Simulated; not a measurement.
**Magnetic state of LaCrAsO from several starts**

Aim: find out whether LaCrAsO carries moments, and which collinear order costs least.

Main program and level: unnamed code; PBE; plane-wave spin-polarised DFT, collinear, default PAW files, self-consistent single point.

### Step 1. Starting point

The structure is tetragonal, space group P4/nmm (No. 129). The conventional cell has a = 4.041 Å, b = 4.041 Å, c = 8.986 Å, α = 90.00°, β = 90.00°, γ = 90.00°. La has 4 O at 2.36 Å nearest. Cr has 4 As at 2.49 Å nearest. Nearest to As lie 4 Cr at 2.49 Å. O has 4 La at 2.36 Å nearest. Farther neighbours and most contacts between anions are not listed.

### Step 2. Run 1 (ferro ++)

The first start has every moment pointing the same way.

Input file input.yaml:

```yaml
crystal:
  lattice:
    - [4.0412, 0.0, 0.0]
    - [0.0, 4.0412, 0.0]
    - [0.0, 0.0, 8.9863]
  atoms:
    - { symbol: La, position: [0.5, 0.0, 0.1365] }
    - { symbol: La, position: [0.0, 0.5, 0.8635] }
    - { symbol: Cr, position: [0.0, 0.0, 0.5], spin: 2.5 }
    - { symbol: Cr, position: [0.5, 0.5, 0.5], spin: 2.5 }
    - { symbol: As, position: [0.5, 0.0, 0.6625] }
    - { symbol: As, position: [0.0, 0.5, 0.3375] }
    - { symbol: O, position: [0.0, 0.0, 0.0] }
    - { symbol: O, position: [0.5, 0.5, 0.0] }
magnetization:
  spin_polarized: true
kpoints:
  mp_grid: { grid: [8, 8, 4] }
hamiltonian:
  xc: pbe
scf:
  occupations: { method: fermi_dirac, width: 0.1 }
  lower_state_search: "off"
checkpoint:
  write: ground.run
  compress: false
  write_wavefunctions: false
  write_every: 100000
```

On the command line:

```console
$ dft run input.yaml --threads 4 --pin off --max-ram 8192MiB --backend cpu --events-out ev --progress --plain --runs-dir out
```

Numbers of over 12 decimals in the logs are rounded to 6 here.

The program printed:

```text
Engine: dft, aarch64-unknown-linux-gnu
Pseudopotentials: kind: paw
Pseudopotential: La, paw, valence charge 11, recommended cutoff 420 eV (normal), La.paw
Pseudopotential: Cr, paw, valence charge 14, recommended cutoff 420 eV (normal), Cr.paw
Pseudopotential: As, paw, valence charge 15, recommended cutoff 420 eV (normal), As.paw
Pseudopotential: O, paw, valence charge 6, recommended cutoff 420 eV (normal), O.paw
Functional definition: PBE
  parameter kappa = 0.804
  parameter beta = 0.066725
  exchange = pbe_x(kappa = kappa, mu = beta*pi^2/3)
  correlation = pbe_c(beta = beta)
Crystal: 8 atoms, lattice volume = 146.758 Å³
Basis set: ecut = 420 eV, 2887 PW (Γ)
Bands: 59, of which v1, the nominal top of the filled ones, is band 46 counted from 1 (45 counted from 0)
Symmetry: 16 space group operations
Space group: P4/nmm (ITA 129), of the structure as read, at distance tolerance 5.3e-5 Å
Magnetic group: BNS 129.411 (UNI 1071), of the structure as read, at distance tolerance 5.3e-5 Å
k-points: 45 of 256
Non-local potential: La, projectors of the file, l = 0: 3, l = 1: 2, l = 2: 2, l = 3: 3
Non-local potential: Cr, projectors of the file, l = 0: 3, l = 1: 2, l = 2: 3, l = 3: 1
Non-local potential: As, projectors of the file, l = 0: 2, l = 1: 2, l = 2: 3, l = 3: 1
Non-local potential: O, projectors of the file, l = 0: 2, l = 1: 2, l = 2: 1
PAW form: soft (Blöchl's): semilocal exchange-correlation on the pseudo side does not see the compensation charge
PAW one-centre angular grid: La, 590 points (default); XC on 64 Gauss nodes
PAW one-centre angular grid: Cr, 590 points (default); XC on 64 Gauss nodes
PAW one-centre angular grid: As, 590 points (default); XC on 64 Gauss nodes
PAW one-centre angular grid: O, 110 points (default); XC on 64 Gauss nodes
Initial density: superposition of atomic densities (chi_scale 0.1, normalization cell, long waves 39 % of neutral atoms (reshape's long-wave potential 1.39 eV rms, cloud 2.73 Å wide))
Starting moments: Σ|m| = 5 μB on 2 of 8 sites
Initial wavefunctions: pseudopotential atomic-orbital guess
Functional: x = pbe(κ = 0.804, μ = 0.219515), c = pbe(β = 0.066725)
SCF iter   1: F=—  HF=-30116.258781 eV  |F-HF|=—  |Δ(HF+E_count)|=         —  Δρ=6.49e-2 (↑5.88e-2 ↓6.49e-2)  dr2=6.48e1  dr2_m=7.83e-1  M=4.085 μB ∫|m|=4.485 μB  β_m=0.30  ethr=3.10e-3  ⟨swp⟩=6.1  Hψ=20247  notcnv=0
preconditioner: auto → Kerker (q_TF=auto, 2.524 Å⁻¹)  [metal: Δε(μ)=0.002 eV  Ē_g=9.108 eV  σ=0.100 eV  W_gap=0.00  n_scr=38 (ndim 8)  ℏωp=22.1 eV  f_vac=0.000  D(μ)=7.61/eV (n_scr^D=64)]
spin=Collinear: Kerker preconditioning applied to the charge; magnetization (m = ρ↑ − ρ↓) channel mixes plain (no charge-response kernel on spin).
SCF iter   2: F=—  HF=-30113.794708 eV  |F-HF|=—  |Δ(HF+E_count)|=    2.46e0  Δρ=3.99e-2 (↑3.99e-2 ↓1.97e-2)  dr2=8.34e0  dr2_m=4.97e-1  M=4.213 μB ∫|m|=4.556 μB  β_m=0.30  ethr=3.10e-3  ⟨swp⟩=3.8  Hψ=11132  notcnv=0  defer=143
SCF iter   3: F=—  HF=-30113.263570 eV  |F-HF|=—  |Δ(HF+E_count)|=   5.31e-1  Δρ=1.65e-2 (↑1.49e-2 ↓1.65e-2)  dr2=7.82e0  dr2_m=1.00e-1  M=4.387 μB ∫|m|=4.835 μB  β_m=1.00  ethr=3.10e-3  ⟨swp⟩=2.7  Hψ=8636  notcnv=0  defer=235
SCF iter   4: F=—  HF=-30112.778321 eV  |F-HF|=—  |Δ(HF+E_count)|=   4.85e-1  Δρ=1.04e-2 (↑1.04e-2 ↓8.03e-3)  dr2=4.84e0  dr2_m=1.15e-2  M=4.470 μB ∫|m|=5.035 μB  β_m=1.00  ethr=3.10e-3  ⟨swp⟩=3.0  Hψ=6658  notcnv=0  defer=235
SCF iter   5: F=—  HF=-30112.159958 eV  |F-HF|=—  |Δ(HF+E_count)|=   6.18e-1  Δρ=7.52e-3 (↑7.52e-3 ↓5.99e-3)  dr2=1.04e0  dr2_m=6.96e-3  M=4.550 μB ∫|m|=5.151 μB  β_m=1.00  ethr=3.10e-3  ⟨swp⟩=3.7  Hψ=9377  notcnv=0  defer=188
SCF iter   6: F=—  HF=-30112.064569 eV  |F-HF|=—  |Δ(HF+E_count)|=   9.54e-2  Δρ=4.63e-3 (↑4.63e-3 ↓4.15e-3)  dr2=4.98e-1  dr2_m=9.59e-4  M=4.587 μB ∫|m|=5.197 μB  β_m=1.00  ethr=1.14e-3  ⟨swp⟩=3.5  Hψ=6685  notcnv=0  defer=183
SCF iter   7: F=—  HF=-30111.942082 eV  |F-HF|=—  |Δ(HF+E_count)|=   1.22e-1  Δρ=4.38e-3 (↑4.38e-3 ↓3.67e-3)  dr2=1.03e-1  dr2_m=8.29e-4  M=4.580 μB ∫|m|=5.184 μB  β_m=0.30  ethr=5.41e-4  ⟨swp⟩=5.1  Hψ=10722  notcnv=0  defer=98
Mixer restart at iter 7: flushing history
spin-set hold released at iteration 7 (site moments contracting): the magnetisation degrees of freedom join the quasi-Newton model from the next iteration; the mixer history was flushed
SCF iter   8: F=—  HF=-30111.940684 eV  |F-HF|=—  |Δ(HF+E_count)|=   1.40e-3  Δρ=2.36e-3 (↑2.36e-3 ↓2.31e-3)  dr2=3.85e-2  dr2_m=1.97e-4  M=4.599 μB ∫|m|=5.209 μB  β_m=0.47  ethr=1.11e-4  ⟨swp⟩=4.7  Hψ=9175  notcnv=0  defer=10
SCF iter   9: F=—  HF=-30111.946948 eV  |F-HF|=—  |Δ(HF+E_count)|=   6.26e-3  Δρ=1.69e-3 (↑1.69e-3 ↓1.35e-3)  dr2=2.49e-2  dr2_m=1.38e-4  M=4.597 μB ∫|m|=5.206 μB  β_m=0.51  ethr=4.18e-5  ⟨swp⟩=2.4  Hψ=7790  notcnv=0  defer=6
SCF iter  10: F=—  HF=-30111.946815 eV  |F-HF|=—  |Δ(HF+E_count)|=   1.33e-4  Δρ=8.41e-4 (↑8.41e-4 ↓5.96e-4)  dr2=4.06e-3  dr2_m=9.76e-5  M=4.612 μB ∫|m|=5.229 μB  β_m=0.55  ethr=2.71e-5  ⟨swp⟩=2.0  Hψ=6241  notcnv=0  defer=5
SCF iter  11: F=—  HF=-30111.946608 eV  |F-HF|=—  |Δ(HF+E_count)|=   2.07e-4  Δρ=2.65e-4 (↑2.65e-4 ↓2.56e-4)  dr2=7.62e-4  dr2_m=4.02e-6  M=4.612 μB ∫|m|=5.228 μB  β_m=0.78  ethr=4.41e-6  ⟨swp⟩=2.1  Hψ=7518  notcnv=0  defer=3
SCF iter  12: F=—  HF=-30111.946723 eV  |F-HF|=—  |Δ(HF+E_count)|=   1.15e-4  Δρ=7.00e-5 (↑7.00e-5 ↓6.50e-5)  dr2=4.23e-5  dr2_m=2.42e-7  M=4.613 μB ∫|m|=5.230 μB  β_m=0.84  ethr=8.28e-7  ⟨swp⟩=2.0  Hψ=7380  notcnv=0  defer=3
SCF iter  13: F=—  HF=-30111.946721 eV  |F-HF|=—  |Δ(HF+E_count)|=   2.30e-6  Δρ=3.70e-5 (↑3.70e-5 ↓2.56e-5)  dr2=7.11e-6  dr2_m=2.91e-7  M=4.612 μB ∫|m|=5.229 μB  β_m=0.87  ethr=4.59e-8  ⟨swp⟩=2.0  Hψ=8787  notcnv=0  defer=3
SCF iter  14: F=—  HF=-30111.946721 eV  |F-HF|=—  |Δ(HF+E_count)|=   1.79e-7  Δρ=1.88e-5 (↑1.86e-5 ↓1.88e-5)  dr2=4.65e-6  dr2_m=4.71e-8  M=4.612 μB ∫|m|=5.229 μB  β_m=0.80  ethr=7.73e-9  ⟨swp⟩=2.0  Hψ=8620  notcnv=0  defer=3
SCF iter  15: F=—  HF=-30111.946720 eV  |F-HF|=—  |Δ(HF+E_count)|=   5.87e-7  Δρ=1.23e-5 (↑1.23e-5 ↓8.73e-6)  dr2=2.36e-6  dr2_m=7.31e-9  M=4.612 μB ∫|m|=5.229 μB  β_m=0.77  ethr=5.06e-9  ⟨swp⟩=2.0  Hψ=8371  notcnv=0  defer=3
SCF iter  16: F=—  HF=-30111.946720 eV  |F-HF|=—  |Δ(HF+E_count)|=   2.03e-7  Δρ=9.93e-6 (↑9.93e-6 ↓4.38e-6)  dr2=8.19e-7  dr2_m=1.24e-8  M=4.612 μB ∫|m|=5.229 μB  β_m=0.73  ethr=2.56e-9  ⟨swp⟩=1.5  Hψ=5419  notcnv=0  defer=3
SCF iter  17: F=—  HF=-30111.946720 eV  |F-HF|=—  |Δ(HF+E_count)|=   7.85e-8  Δρ=3.11e-6 (↑3.11e-6 ↓1.66e-6)  dr2=1.07e-7  dr2_m=2.04e-9  M=4.612 μB ∫|m|=5.228 μB  β_m=0.78  ethr=8.90e-10  ⟨swp⟩=1.8  Hψ=5638  notcnv=0  defer=3
SCF iter  18: F=-30111.946720 eV  HF=-30111.946720 eV  |F-HF|=9.56e-9  |Δ(HF+E_count)|=   6.18e-9  Δρ=1.20e-6 (↑1.20e-6 ↓9.76e-7)  dr2=1.50e-8  dr2_m=3.24e-10  M=4.612 μB ∫|m|=5.228 μB  ethr=1.09e-10  ⟨swp⟩=2.1  Hψ=9791  notcnv=0
SCF 1 converged in 18 iterations: F = -30111.946720 eV  dr2 = 1.50e-8
  greatest PAW one-centre occupation: 1.000 electrons in one spin orbital (limit 2), on the Cr atom at site 3 (counted from 0), in its partial waves of l = 0
SCF converged after 18 iterations
Magnetization: 4.6116 μB (48.3058 up, 43.6942 down)
Absolute magnetization: 5.2276 μB (∫|ρ↑−ρ↓|, with the PAW one-centre terms)
Spin contamination: 0.1680 ħ² per cell (⟨S²⟩ above its minimum at these occupations)
Per-site moments (μB) at R_I (Å): [(-0.0032358, 0.975058), (-0.0032358, 0.975058), (2.154462, 1.028377), (2.154462, 1.028377), (-0.082446, 1.028377), (-0.082446, 1.028377), (0.000406453, 0.975058), (0.000406453, 0.975058)]
Free energy (F): -30111.946720 eV
Harris-Foulkes:  -30111.946720 eV  (|F-HF|=9.56e-9)
Internal energy: -30111.820760 eV  (E = F + TS)
E sigma→0 (E₀):  -30111.883740 eV
Entropy (-TS):   -0.125960 eV (-15.745 meV/atom)
Fermi energy:    12.485448 eV
--- Per-component energies (eV) ---
  E_band       = -886.356756
  E_kinetic    = 1631.356058
  E_local      = -9417.779055  (includes V_loc(G=0)·N_el)
  E_nonlocal   = -887.840021
  E_hartree    = 4506.041096
  E_xc         = -865.602091
  E_vxc        = -1000.329874  (∫ρ·V_xc dr)
  E_paw        = -17216.783102  (= ΣΔE_a)
  E_vpaw       = -223.846210  (= ΣTr[D̂ρ^β])
  E_aug_tail   = 0.005516  (compensation charges beyond the density's cutoff)
  E_ewald      = -7861.219160
  E_smearing   = -0.125960  (= −TS)
  E_closure    = -0.000000  (closes the sum)
  Σ components = -30111.946720   (vs F -30111.946720, Δ=0.00e0)
```

It took 25 s on 4 threads of Arm Neoverse V1, shared host; peak memory 0.91 GiB; 98 s of CPU time.

Site moment by atom:

| atom | site moment (μB) |
| --- | --- |
| La1 | 0.00 |
| La2 | 0.00 |
| Cr3 | 2.15 |
| Cr4 | 2.15 |
| As5 | -0.08 |
| As6 | -0.08 |
| O7 | 0.00 |
| O8 | 0.00 |

The run ends ferromagnetic, with moments up to 2.15 μB.

### Step 3. Start 2: antiferro q=(0,1/2,0) +−+−

Wavevectors q are in fractions of the reciprocal vectors of the first cell as typed.

Now an order with opposed moments, at the same cutoff and smearing.

This order needs a doubled cell of 16 atoms.

Input file input.yaml:

```yaml
crystal:
  lattice:
    - [4.0412, 0.0, 0.0]
    - [0.0, 8.0824, 0.0]
    - [0.0, 0.0, 8.9863]
  atoms:
    - { symbol: La, position: [0.5, 0.0, 0.1365] }
    - { symbol: La, position: [0.5, 0.5, 0.1365] }
    - { symbol: La, position: [0.0, 0.25, 0.8635] }
    - { symbol: La, position: [0.0, 0.75, 0.8635] }
    - { symbol: Cr, position: [0.0, 0.0, 0.5], spin: 2.5 }
    - { symbol: Cr, position: [0.0, 0.5, 0.5], spin: -2.5 }
    - { symbol: Cr, position: [0.5, 0.25, 0.5], spin: 2.5 }
    - { symbol: Cr, position: [0.5, 0.75, 0.5], spin: -2.5 }
    - { symbol: As, position: [0.5, 0.0, 0.6625] }
    - { symbol: As, position: [0.5, 0.5, 0.6625] }
    - { symbol: As, position: [0.0, 0.25, 0.3375] }
    - { symbol: As, position: [0.0, 0.75, 0.3375] }
    - { symbol: O, position: [0.0, 0.0, 0.0] }
    - { symbol: O, position: [0.0, 0.5, 0.0] }
    - { symbol: O, position: [0.5, 0.25, 0.0] }
    - { symbol: O, position: [0.5, 0.75, 0.0] }
magnetization:
  spin_polarized: true
kpoints:
  mp_grid: { grid: [8, 4, 4] }
hamiltonian:
  xc: pbe
scf:
  occupations: { method: fermi_dirac, width: 0.1 }
  lower_state_search: "off"
checkpoint:
  write: ground.run
  compress: false
  write_wavefunctions: false
  write_every: 100000
output:
  write_density: true
  write_potential: true
  elf: true
  volumetric_format: npy
```

The program printed:

```text
[...]
Crystal: 16 atoms, lattice volume = 293.516 Å³
Basis set: ecut = 420 eV, 5749 PW (Γ)
Bands: 117, of which v1, the nominal top of the filled ones, is band 92 counted from 1 (91 counted from 0)
Symmetry: 4 space group operations
[...]
k-points: 50 of 128
[...]
Starting moments: Σ|m| = 10 μB on 4 of 16 sites
Starting magnetic order: antiferromagnet; a translation exchanges its spin sublattices: spin-degenerate at every k-point
[...]
SCF iter   1: F=—  HF=-60232.532686 eV  |F-HF|=—  |Δ(HF+E_count)|=         —  Δρ=6.46e-2 (↑6.46e-2 ↓6.46e-2)  dr2=1.59e2  dr2_m=9.89e-1  M=0.000 μB ∫|m|=9.444 μB  β_m=0.30  ethr=3.10e-3  ⟨swp⟩=6.3  Hψ=23287  notcnv=0  defer=7
[...]
SCF iter  21: F=-60223.831939 eV  HF=-60223.831939 eV  |F-HF|=8.64e-9  |Δ(HF+E_count)|=  1.60e-10  Δρ=7.39e-7 (↑7.39e-7 ↓7.39e-7)  dr2=1.73e-8  dr2_m=2.47e-10  M=0.000 μB ∫|m|=11.179 μB  ethr=4.61e-11  ⟨swp⟩=1.1  Hψ=13904  notcnv=0
SCF 1 converged in 21 iterations: F = -60223.831939 eV  dr2 = 1.73e-8
[...]
SCF converged after 21 iterations
an eigenvalue changed by more than its tolerance at an iteration that met the thresholds in force, so the SCF went on 1 time: the last check found none over its tolerance
Magnetization: 0.0000 μB (92.0000 up, 92.0000 down)
Absolute magnetization: 11.1891 μB (∫|ρ↑−ρ↓|, with the PAW one-centre terms)
[...]
Per-site moments (μB) at R_I (Å): [(-0.000475892, 0.975058), (0.000475892, 0.975058), (-0.000475892, 0.975058), (0.000475892, 0.975058), (2.329579, 1.028377), (-2.329579, 1.028377), (2.329579, 1.028377), (-2.329579, 1.028377), (-0.046388, 1.028377), (0.046388, 1.028377), (-0.046388, 1.028377), (0.046388, 1.028377), (0.00197985, 0.975058), (-0.00197985, 0.975058), (0.00197985, 0.975058), (-0.00197985, 0.975058)]
Free energy (F): -60223.831939 eV
[...]
Internal energy: -60223.502655 eV  (E = F + TS)
E sigma→0 (E₀):  -60223.667297 eV
Entropy (-TS):   -0.329284 eV (-20.580 meV/atom)
Fermi energy:    12.431617 eV
[...]
--- Band table (eV; the first three rows and the last of 100) ---
  k-point 0 ↑: bands = [... 88 lower, 11.7417, 11.9958, 12.1375, 12.6201, 12.7908, 13.0944, 13.2065, 13.4416, ... 21 higher]
  k-point 1 ↑: bands = [... 88 lower, 11.7307, 12.0052, 12.0943, 12.6236, 12.6958, 13.0771, 13.1971, 13.4468, ... 21 higher]
  k-point 2 ↑: bands = [... 88 lower, 11.7200, 12.0142, 12.0274, 12.5468, 12.6725, 13.1132, 13.1889, 13.4471, ... 21 higher]
  k-point 49 ↓: bands = [... 88 lower, 11.3933, 11.3933, 11.9232, 11.9232, 12.4556, 12.4556, 12.6008, 12.6008, ... 21 higher]
```

Elapsed: 86 s, on 4 threads; peak memory 2.4 GiB.

Site moment by atom:

| atom | site moment (μB) |
| --- | --- |
| La1 | 0.00 |
| La2 | 0.00 |
| La3 | 0.00 |
| La4 | 0.00 |
| Cr5 | 2.33 |
| Cr6 | -2.33 |
| Cr7 | 2.33 |
| Cr8 | -2.33 |
| As9 | -0.05 |
| As10 | 0.05 |
| As11 | -0.05 |
| As12 | 0.05 |
| O13 | 0.00 |
| O14 | 0.00 |
| O15 | 0.00 |
| O16 | 0.00 |

The run ends antiferromagnetic, with moments up to 2.33 μB, 3.84 meV an atom above the first run in free energy.

(Continued in part 2 of 2.)

[Logs and program files are shortened in this print: banners, set-up blocks, solver, clock and traceback lines can be left out without a mark of their own.]

[Logs are printed without paths, hosts, clocks, repeated set-up lines and the standing remarks that a program may print on its own settings, such as how far it seeks lower states.]

[Hosts, paths, dates, database ids (printed as entryN), source tags and the programs' standing remarks are cut or masked in the printed files.]

[Where a cell is said to come from a database of computed structures, the database is the Materials Project.]
